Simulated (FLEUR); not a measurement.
**KMnF3: exchange couplings by hand from total energies**

Can a spin model with two couplings foretell the energy of a further order of KMnF3?

Main program and level: FLEUR MaX-R8.1; PBE with U = 4 eV on Mn d; all-electron FLAPW, Dirac cores, scalar-relativistic bands.

### 1. The structure

Symmetry: Pm-3m, No. 221, cubic system. The conventional cell has a = 4.189 Å, b = 4.189 Å, c = 4.189 Å, α = 90.00°, β = 90.00°, γ = 90.00°. Nearest to K lie 12 F at 2.96 Å. Nearest to Mn lie 6 F at 2.09 Å. Nearest to F lie 2 Mn at 2.09 Å and 4 K at 2.96 Å. Farther neighbours and most contacts between anions are not listed.

As a file:

```
K Mn F
1.0
     4.18930    0.00000    0.00000
     0.00000    4.18930    0.00000
     0.00000    0.00000    4.18930
K Mn F
1 1 3
Direct
  0.50000 0.50000 0.50000
  0.00000 0.00000 0.00000
  0.50000 0.00000 0.00000
  0.00000 0.50000 0.00000
  0.00000 0.00000 0.50000
```

### 2. The parallel order

All energies count from this run. A Hubbard U acts on the open shell, since semilocal functionals spread its electrons too much.

inpgen writes inp.xml from crystal.txt; cutoffs, mixing, functional, smearing and local orbitals are then set in the file. The k list default-1 (kpts.xml, not shown) is a Γ-centred 6×6×6 mesh; where the ranks do not divide the number of points, some are split in two of half the weight.

Input file inp.xml:

```
<?xml version="1.0" encoding="UTF-8" standalone="no"?>
<fleurInput fleurInputVersion="0.39">
   <comment>
      KMnF3
   </comment>
   <calculationSetup>
      <cutoffs Kmax="4.32" Gmax="13.0" GmaxXC="13.0" numbands="0"/>
      <scfLoop itmax="120" minDistance="0.0001" maxIterBroyd="15" imix="Anderson" alpha="0.05" precondParam="0.0" spinf="2.0" sdNocoIR="T"/>
      <coreElectrons ctail="T" frcor="F" kcrel="0" coretail_lmax="0"/>
      <xcFunctional name="pbe" relativisticCorrections="F"/>
      <magnetism jspins="2"/>
      <soc l_soc="F" theta="0.0" phi="0.0" spav="F"/>
      <expertModes spex="0" secvar="F"/>
      <geometryOptimization l_f="F" forcealpha="1.0" forcemix="BFGS" epsdisp="0.00001" epsforce="0.00001"/>
      <ldaU l_linMix="F" mixParam="0.05" spinf="1.0"/>
   </calculationSetup>
   <cell>
      <bzIntegration valenceElectrons="45.0" mode="hist" fermiSmearingEnergy="0.00183747">
         <kPointListSelection listName="default-1"/>
         <xi:include xmlns:xi="http://www.w3.org/2001/XInclude" href="kpts.xml"> </xi:include>
      </bzIntegration>
      <xi:include xmlns:xi="http://www.w3.org/2001/XInclude" href="sym.xml"> </xi:include>
      <bulkLattice scale="1.0">
         <bravaisMatrix>
            <row-1>    7.9166296537867797     0.0000000000000000     0.0000000000000000</row-1>
            <row-2>    0.0000000000000000     7.9166296537867797     0.0000000000000000</row-2>
            <row-3>    0.0000000000000000     0.0000000000000000     7.9166296537867797</row-3>
         </bravaisMatrix>
      </bulkLattice>
   </cell>
   <atomSpecies>
      <species name="Potassium (K)" element="K" atomicNumber="19">
         <mtSphere radius="2.8" gridPoints="925" logIncrement="0.013"/>
         <atomicCutoffs lmax="10" lnonsphr="8"/>
         <electronConfig flipSpins="F">
            <coreConfig>(1s1/2) (2s1/2) (2p1/2) (2p3/2)</coreConfig>
            <valenceConfig>(3s1/2) (3p1/2) (3p3/2) (4s1/2)</valenceConfig>
            <stateOccupation state="(4s1/2)" spinUp="0.500000" spinDown="0.500000"/>
         </electronConfig>
         <energyParameters s="4" p="4" d="3" f="4"/>
         <lo type="SCLO" l="0" n="3" eDeriv="0"/>
         <lo type="SCLO" l="1" n="3" eDeriv="0"/>
      </species>
      <species name="Manganese 4.502" element="Mn" atomicNumber="25">
         <mtSphere radius="2.47" gridPoints="817" logIncrement="0.015"/>
         <atomicCutoffs lmax="10" lnonsphr="8"/>
         <electronConfig flipSpins="F">
            <coreConfig>(1s1/2) (2s1/2) (2p1/2) (2p3/2)</coreConfig>
            <valenceConfig>(3s1/2) (3p1/2) (3p3/2) (4s1/2) (3d3/2) (3d5/2)</valenceConfig>
            <stateOccupation state="(3d3/2)" spinUp="1.751" spinDown="0.249"/>
            <stateOccupation state="(3d5/2)" spinUp="3.0" spinDown="0.0"/>
         </electronConfig>
         <energyParameters s="4" p="4" d="3" f="4"/>
         <ldaU l="2" U="4.0" J="0.0" l_amf="F"/>
         <lo type="SCLO" l="0" n="3" eDeriv="0"/>
         <lo type="SCLO" l="1" n="3" eDeriv="0"/>
      </species>
      <species name="Fluorine (F)" element="F" atomicNumber="9">
         <mtSphere radius="1.39" gridPoints="461" logIncrement="0.023"/>
         <atomicCutoffs lmax="6" lnonsphr="4"/>
         <electronConfig flipSpins="F">
            <coreConfig>(1s1/2)</coreConfig>
            <valenceConfig>(2s1/2) (2p1/2) (2p3/2)</valenceConfig>
            <stateOccupation state="(2p1/2)" spinUp="0.833333" spinDown="0.833333"/>
            <stateOccupation state="(2p3/2)" spinUp="1.666667" spinDown="1.666667"/>
         </electronConfig>
         <energyParameters s="2" p="2" d="3" f="4"/>
      </species>
   </atomSpecies>
   <atomGroups>
      <atomGroup species="Potassium (K)">
         <relPos label="                   1">1.000/2.000 1.000/2.000 1.000/2.000</relPos>
         <force calculate="T" relaxXYZ="TTT"/>
      </atomGroup>
      <atomGroup species="Manganese 4.502">
         <relPos label="                   2">.0000000000 .0000000000 .0000000000</relPos>
         <force calculate="T" relaxXYZ="TTT"/>
      </atomGroup>
      <atomGroup species="Fluorine (F)">
         <relPos label="                   3">1.000/2.000 .0000000000 .0000000000</relPos>
         <relPos label="                   4">.0000000000 1.000/2.000 .0000000000</relPos>
         <relPos label="                   5">.0000000000 .0000000000 1.000/2.000</relPos>
         <force calculate="T" relaxXYZ="TTT"/>
      </atomGroup>
   </atomGroups>
   <output dos="F" band="F" slice="F">
      <bandDOS minEnergy="-.5*Htr" maxEnergy="0.5*Htr" sigma="0.015" storeEVData="T"/>
      <plotting iplot="0" polar="F">
         <plot TwoD="T" vec1="  1.0  0.0  0.0" vec2="  0.0  1.0  0.0" vec3="  0.0  0.0  1.0" zero="  0.0  0.0  0.0" file="plot"/>
      </plotting>
      <moessbauerParams electricFieldGradient="F" isomerShift="F" coreHyperfine="F" valenceHyperfine="F"/>
   </output>
</fleurInput>
```

Input file crystal.txt:

```
KMnF3
&input film=F cartesian=F /
4.18930000000  0.00000000000  0.00000000000
0.00000000000  4.18930000000  0.00000000000
0.00000000000  0.00000000000  4.18930000000
1.8897261246
1.0 1.0 1.0

5
19 0.50000000000  0.50000000000  0.50000000000
25 0.00000000000  0.00000000000  0.00000000000 : 4.502
9 0.50000000000  0.00000000000  0.00000000000
9 0.00000000000  0.50000000000  0.00000000000
9 0.00000000000  0.00000000000  0.50000000000

&kpt div1=6 div2=6 div3=6 gamma=T /
```

Launch:

```
OMP_NUM_THREADS=1 inpgen -f crystal.txt > inpgen.log  # inp.xml is then edited as shown
OMP_NUM_THREADS=1 mpirun -n 4 fleur_MPI > fleur.log
```

Output:

```text
Welcome to FLEUR        (www.flapw.de)
      MaX-Release 8.1          (www.max-centre.eu)

 ========== k-point set info ==========
 Selected k-point list: default-1
 k-point list type: mesh
 6 x 6 x 6
 Number of k points: 20

 [... set-up left out ...]
 no density matrix found ... skipping LDA+U
 Reset of history
 Iteration:     1   Distance:      13.31247232 me/bohr^3
 Iteration:     2   Distance:      11.94635860 me/bohr^3
 Iteration:     3   Distance:      10.50839772 me/bohr^3
 Iteration:     4   Distance:       5.81054039 me/bohr^3
[...]
[... left out ...]
            <freeEnergy value="-2060.5957928428"/>
            <extrapolationTo0K value="-2060.5957928428"/>
         </totalEnergy>
         [... left out ...]
         <ldaUDensityMatrixConvergence>
            <distance spin="1" distance="0.000001"/>
            <distance spin="2" distance="0.000001"/>
         </ldaUDensityMatrixConvergence>
         <densityConvergence units="me/bohr^3">
            <chargeDensity spin="1" distance="0.0000381594"/>
            <chargeDensity spin="2" distance="0.0000215699"/>
            <overallChargeDensity distance="0.0000371841"/>
            <spinDensity distance="0.0000495999"/>
         </densityConvergence>
      </iteration>
```

The job ended after 32 s (4 MPI ranks of Intel Xeon Platinum 8488C (Sapphire Rapids), shared host; peak memory 0.35 GiB; 2.1 min of CPU time).

Spin moment in the muffin-tin sphere by atom:

```csv
atom,spin moment in the muffin-tin sphere (μB)
K1,0.00
Mn2,4.72
F3,0.05
F4,0.05
F5,0.05
```

This step gave:

```yaml
free_energy: -56071.6680 eV
program_s_band_gap_on_this_mesh_in_a_metal_only_a_level_spacing: 2.707 eV
magnetization: 5 μB
final_state: ferromagnetic
```

After 16 cycles the largest moment stands at 4.72 μB.

### 3. The orders used for the fit

The other orders were run with the same settings, on meshes that hold the same points. Free energies are divided by the number of Mn atoms; q is in fractions of the reciprocal vectors of the first run's cell.

```csv
order,atoms,mesh,free energy (eV),eV per Mn,largest moment (μB)
F +,5,6×6×6,-56071.6680,-56071.6680,4.72
"AF q=(0,1/2,1/2) +-",10,6×3×6,-112143.3756,-56071.6878,4.70
"AF q=(1/2,1/2,1/2) +-",10,3×6×6,-112143.3930,-56071.6965,4.69
```

### 4. Counting neighbours

With E = −Σ J e_i·e_j over ordered pairs of unit vectors, turning a neighbour from parallel to opposed costs 2J a Mn atom. So an order lies 2 Σ n J over the parallel one, n being the opposed neighbours in each shell.

```csv
shell,distance (Å),neighbours,"opposed in AF q=(0,1/2,1/2) +-","opposed in AF q=(1/2,1/2,1/2) +-","opposed in AF q=(0,0,1/2) +-"
J1,4.19,6,4,6,2
J2,5.92,12,8,0,8
J3,7.26,8,0,8,8
```

Only J1 and J2 are kept.

### 5. Solving

```
2 × 4 × J1 + 2 × 8 × J2 = -19.8 meV    (AF q=(0,1/2,1/2) +-)
2 × 6 × J1 = -28.5 meV    (AF q=(1/2,1/2,1/2) +-)
J1 = -2.38 meV
J2 = -0.05 meV
```

### 6. The test

The couplings now give the orders that were left out:

```
2 × 2 × (-2.38) + 2 × 8 × (-0.05) = -10.3 meV    (AF q=(0,0,1/2) +-)
```

The runs themselves:

```csv
order,atoms,mesh,free energy (eV),eV per Mn,largest moment (μB),over the parallel order (meV),foretold (meV)
"AF q=(0,0,1/2) +-",10,6×6×3,-112143.3568,-56071.6784,4.71,-10.4,-10.3
```

### 7. Mean-field temperature

```
gain of AF q=(1/2,1/2,1/2) +- over disorder = (6 − 2 × 6) × (-2.38) + (12 − 2 × 0) × (-0.05) = 13.7 meV
T = 2 × 13.7 / (3 × 0.08617) = 106 K
```

### 8. Results

```
J1 (Mn–Mn at 4.19 Å)                : -2.38 meV
J2 (Mn–Mn at 5.92 Å)                : -0.05 meV
largest miss on the orders left out : 0.080 meV
mean-field ordering temperature     : 106 K
```

The model misses the order left out by 0.080 meV, 0.28 % of the largest distance from the parallel order, so it holds on this test. The largest moments of the orders differ by 0.84 % of the greatest. Shells that were dropped are folded into the couplings or show in the miss. Mean field overstates the temperature of the model, and classical spins understate it for small quantum spins, by up to the factor (S+1)/S.

[Logs and program files are shortened in this print: banners, set-up blocks, solver, clock and traceback lines can be left out without a mark of their own.]

[Logs are printed without paths, hosts, clocks, repeated set-up lines and the standing remarks that a program may print on its own settings, such as how far it seeks lower states.]

[Hosts, paths, dates, database ids (printed as entryN), source tags and the programs' standing remarks are cut or masked in the printed files.]

[Where a cell is said to come from a database of computed structures, the database is the Materials Project.]
